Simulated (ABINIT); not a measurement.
# Diamond (Fd-3m, 2 atoms a cell): a self-consistent loop beyond G0W0, cycle by cycle, part 2 of 2

How far does self-consistency move the gap of Diamond (Fd-3m, 2 atoms a cell)?

ABINIT 10.8.3; PBE and many-body steps on it, plane waves. Known limits of the many-body steps: not at the basis limit; coarse k mesh.

So far. Step 11 (Self-consistent COHSEX, cycle 3): Against the cycle before, the gap moves by +0.046 eV.

### 14. Self-consistent COHSEX, cycle 4

This step: self-consistent COHSEX on PBE, plane waves, norm-conserving pseudopotentials.

Input file run.abi:

```
acell 3*1.0 Angstrom
rprim 
  -0.000000000000 1.783370000000 1.783370000000
  1.783370000000 -0.000000000000 1.783370000000
  1.783370000000 1.783370000000 0.000000000000
ntypat 1
znucl 6
natom 2
typat 1 1
xred 
  0.000000000000 0.000000000000 -0.000000000000
  0.250000000000 0.250000000000 0.250000000000
pp_dirpath "pseudos"
pseudos "C.upf"
ecut 37
ngkpt 6 6 6
nshiftk 1
shiftk 0 0 0
kptopt 1
chksymbreak 0
istwfk *1
occopt 1
irdwfk 1
optdriver 4
nband 56
gwcalctyp 27
ecutsigx 37
symsigma 0
nkptgw 16
kptgw 
  0.0000000000 0.0000000000 0.0000000000
  0.1666666667 0.0000000000 0.0000000000
  0.3333333333 0.0000000000 0.0000000000
  0.5000000000 0.0000000000 0.0000000000
  0.1666666667 0.1666666667 0.0000000000
  0.3333333333 0.1666666667 0.0000000000
  0.5000000000 0.1666666667 0.0000000000
  -0.3333333333 0.1666666667 0.0000000000
  -0.1666666667 0.1666666667 0.0000000000
  0.3333333333 0.3333333333 0.0000000000
  0.5000000000 0.3333333333 0.0000000000
  -0.3333333333 0.3333333333 0.0000000000
  0.5000000000 0.5000000000 0.0000000000
  0.5000000000 0.3333333333 0.1666666667
  -0.3333333333 0.3333333333 0.1666666667
  -0.3333333333 0.5000000000 0.1666666667
bdgw 
  1 14
  1 14
  1 14
  1 14
  1 14
  1 14
  1 14
  1 14
  1 14
  1 14
  1 14
  1 14
  1 14
  1 14
  1 14
  1 14
ecuteps 8
irdscr 1
irdqps 1
rhoqpmix 0.3
indata_prefix "in"
outdata_prefix "out"
tmpdata_prefix "tmp"
```

Started as:

```bash
> OMP_NUM_THREADS=1 mpirun -n 4 abinit run.abi > log
```

It took 29 s on 4 MPI ranks of Arm Neoverse V2, shared host; peak memory 0.85 GiB; 1.9 min of CPU time.

This step gave:

* quasiparticle gap on the mesh: 6.769 eV
* gap of the density functional on the mesh: 4.207 eV
* k of the valence top: 0, 0, 0
* k of the conduction bottom: 0.3333, 0.3333, 0
* least direct quasiparticle gap on the computed points: 8.536 eV

Against the cycle before, the gap moves by −0.010 eV.

### 15. Screening, 6×6×6 mesh, 56 bands, screening to 217.7 eV

This step: RPA screening on PBE, plane waves, norm-conserving pseudopotentials.

Input file run.abi:

```
acell 3*1.0 Angstrom
rprim 
  -0.000000000000 1.783370000000 1.783370000000
  1.783370000000 -0.000000000000 1.783370000000
  1.783370000000 1.783370000000 0.000000000000
ntypat 1
znucl 6
natom 2
typat 1 1
xred 
  0.000000000000 0.000000000000 -0.000000000000
  0.250000000000 0.250000000000 0.250000000000
pp_dirpath "pseudos"
pseudos "C.upf"
ecut 37
ngkpt 6 6 6
nshiftk 1
shiftk 0 0 0
kptopt 1
chksymbreak 0
istwfk *1
occopt 1
irdwfk 1
optdriver 3
nband 56
ecuteps 8
inclvkb 2
awtr 1
symchi 1
gwcalctyp 27
nfreqre 1
nfreqim 0
mbpt_sciss 3.265 eV
nqptdm 1
qptdm 
  0 0 0
indata_prefix "in"
outdata_prefix "out"
tmpdata_prefix "tmp"
```

Run time: 1.5 s. Hardware: 4 MPI ranks; peak memory 0.11 GiB; 5.4 s of CPU time.

This step gave:

```
ε∞ with local fields, on this mesh, along the program's q direction : 4.707
the same without local fields                                       : 4.988
plasma frequency                                                    : 31.18 eV
plane waves in the screening matrix                                 : 65
```

This screening uses the functional's bands under a rigid shift, the mean opening of the cycle before.

### 16. Screening, 6×6×6 mesh, 56 bands, screening to 217.7 eV

This step: RPA screening on PBE from quasiparticle energies and orbitals, plane waves, norm-conserving pseudopotentials.

run.abi, as its differences from that of step 15:

```diff
@@ -32,6 +32,20 @@
 nfreqim 0
-mbpt_sciss 3.265 eV
-nqptdm 1
+irdqps 1
+nqptdm 15
 qptdm 
-  0 0 0
+  0.1666666667 0.0000000000 0.0000000000
+  0.3333333333 0.0000000000 0.0000000000
+  0.5000000000 0.0000000000 0.0000000000
+  0.1666666667 0.1666666667 0.0000000000
+  0.3333333333 0.1666666667 0.0000000000
+  0.5000000000 0.1666666667 0.0000000000
+  -0.3333333333 0.1666666667 0.0000000000
+  -0.1666666667 0.1666666667 0.0000000000
+  0.3333333333 0.3333333333 0.0000000000
+  0.5000000000 0.3333333333 0.0000000000
+  -0.3333333333 0.3333333333 0.0000000000
+  0.5000000000 0.5000000000 0.0000000000
+  0.5000000000 0.3333333333 0.1666666667
+  -0.3333333333 0.3333333333 0.1666666667
+  -0.3333333333 0.5000000000 0.1666666667
 indata_prefix "in"
```

Input file mrgscr.stdin:

```
2
merged
q0_SCR
out_SCR
1
```

Started as:

```bash
> OMP_NUM_THREADS=1 mpirun -n 4 abinit run.abi > log; mrgscr < mrgscr.stdin
```

The job ended after 6.2 s (4 MPI ranks; peak memory 0.42 GiB).

This step gave:

* plasma frequency: 31.18 eV
* plane waves in the screening matrix: 65

This screening reads the quasiparticle levels of the cycle before.

### 17. Self-consistent COHSEX, cycle 5

This step: self-consistent COHSEX on PBE, plane waves, norm-conserving pseudopotentials.

run.abi, as its differences from that of step 16:

```diff
@@ -23,14 +23,10 @@
 irdwfk 1
-optdriver 3
+optdriver 4
 nband 56
-ecuteps 8
-inclvkb 2
-awtr 1
-symchi 1
 gwcalctyp 27
-nfreqre 1
-nfreqim 0
-irdqps 1
-nqptdm 15
-qptdm 
+ecutsigx 37
+symsigma 0
+nkptgw 16
+kptgw 
+  0.0000000000 0.0000000000 0.0000000000
   0.1666666667 0.0000000000 0.0000000000
@@ -50,2 +46,23 @@
   -0.3333333333 0.5000000000 0.1666666667
+bdgw 
+  1 14
+  1 14
+  1 14
+  1 14
+  1 14
+  1 14
+  1 14
+  1 14
+  1 14
+  1 14
+  1 14
+  1 14
+  1 14
+  1 14
+  1 14
+  1 14
+ecuteps 8
+irdscr 1
+irdqps 1
+rhoqpmix 0.3
 indata_prefix "in"
```

Started as:

```bash
> OMP_NUM_THREADS=1 mpirun -n 4 abinit run.abi > log
```

Elapsed: 30 s, on 4 MPI ranks; peak memory 0.85 GiB; 2 min of CPU time.

This step gave:

```
quasiparticle gap on the mesh                         : 6.755 eV
gap of the density functional on the mesh             : 4.207 eV
k of the valence top                                  : 0, 0, 0
k of the conduction bottom                            : 0.3333, 0.3333, 0
least direct quasiparticle gap on the computed points : 8.527 eV
```

Against the cycle before, the gap moves by −0.014 eV.

### 18. The runs together

Times are wall times on 4 MPI ranks of Arm Neoverse V2, shared host, good to a factor of about two. A run's time includes the screening step that it read.

| run | mesh | bands | screening cutoff (eV) | DFT gap (eV) | gap on the mesh (eV) | direct (eV) | ε∞ used | time |
| --- | --- | --- | --- | --- | --- | --- | --- | --- |
| G0W0 | 6×6×6 | 56 | 217.7 | 4.207 | 5.481 | 7.357 | 5.76 | 9 s |
| self-consistent COHSEX, cycle 1 | 6×6×6 | 56 | 217.7 | 4.207 | 6.364 | 8.061 | 5.76 | 36 s |
| self-consistent COHSEX, cycle 2 | 6×6×6 | 56 | 217.7 | 4.207 | 6.733 | 8.476 | 4.84 | 37 s |
| self-consistent COHSEX, cycle 3 | 6×6×6 | 56 | 217.7 | 4.207 | 6.779 | 8.536 | 4.72 | 37 s |
| self-consistent COHSEX, cycle 4 | 6×6×6 | 56 | 217.7 | 4.207 | 6.769 | 8.536 | 4.71 | 37 s |
| self-consistent COHSEX, cycle 5 | 6×6×6 | 56 | 217.7 | 4.207 | 6.755 | 8.527 | 4.71 | 38 s |

### 19. What came out

* G0W0: 5.481 eV
* self-consistent COHSEX, cycle 1: 6.364 eV
* self-consistent COHSEX, cycle 2: 6.733 eV
* self-consistent COHSEX, cycle 3: 6.779 eV
* self-consistent COHSEX, cycle 4: 6.769 eV
* self-consistent COHSEX, cycle 5: 6.755 eV
* known limits: not at the basis limit; coarse k mesh

What this shows: Only the bands that the input lists are updated; the others, empty or deep, keep the functional's energies or take a rigid shift. Self-consistent COHSEX ends at 6.75 eV, +1.27 eV from G0W0, after 5 cycles that took 3 min beside the first screening; the last moved the gap by 0.014 eV. Against experiment, by self-consistent COHSEX, cycle 5: the gap of 6.75 eV lies +1.29 eV from the measured 5.47 eV (kind not stated, quoted 2024); the gap of 6.75 eV lies +1.25 eV from the measured 5.5 eV (kind not stated, quoted 2019). These are gaps on the mesh, at modest bands and cutoff. The calculation has static nuclei and no excitons; a measured gap holds zero-point and thermal motion, which mostly lowers it. Bands and cutoff are finite, so the gap is not at the basis limit. The miss can reach some tenths of an eV and take either sign; the mesh is an error of its own. The 6×6×6 mesh is coarse for this cell, which bears on the long-range parts of exchange and screening. In the updated screening the q = 0 part is built from Kohn-Sham bands under a rigid shift, the other q from the quasiparticle levels.

[Paths, hosts, dates, memory and timing lines, banners, echoed tables and standing remarks are left out of the program output.]

[Logs are printed without paths, hosts, clocks, repeated set-up lines and the standing remarks that a program may print on its own settings, such as how far it seeks lower states.]

[Runs of the session that timed out or met a known fault of the program may be left out.]

[Hosts, paths, dates, database ids (printed as entryN), source tags and the programs' standing remarks are cut or masked in the printed files.]

[G0W0 gaps are taken among the corrected bands and points alone; a level outside them can change the order at an edge.]

[Where the unnamed code stands beside ABINIT at settings called matched, ABINIT's density can come from a denser mesh and the files from another edition; pairs whose starting gaps differed by over 0.03 eV were left out, so agreement reads better than it is.]
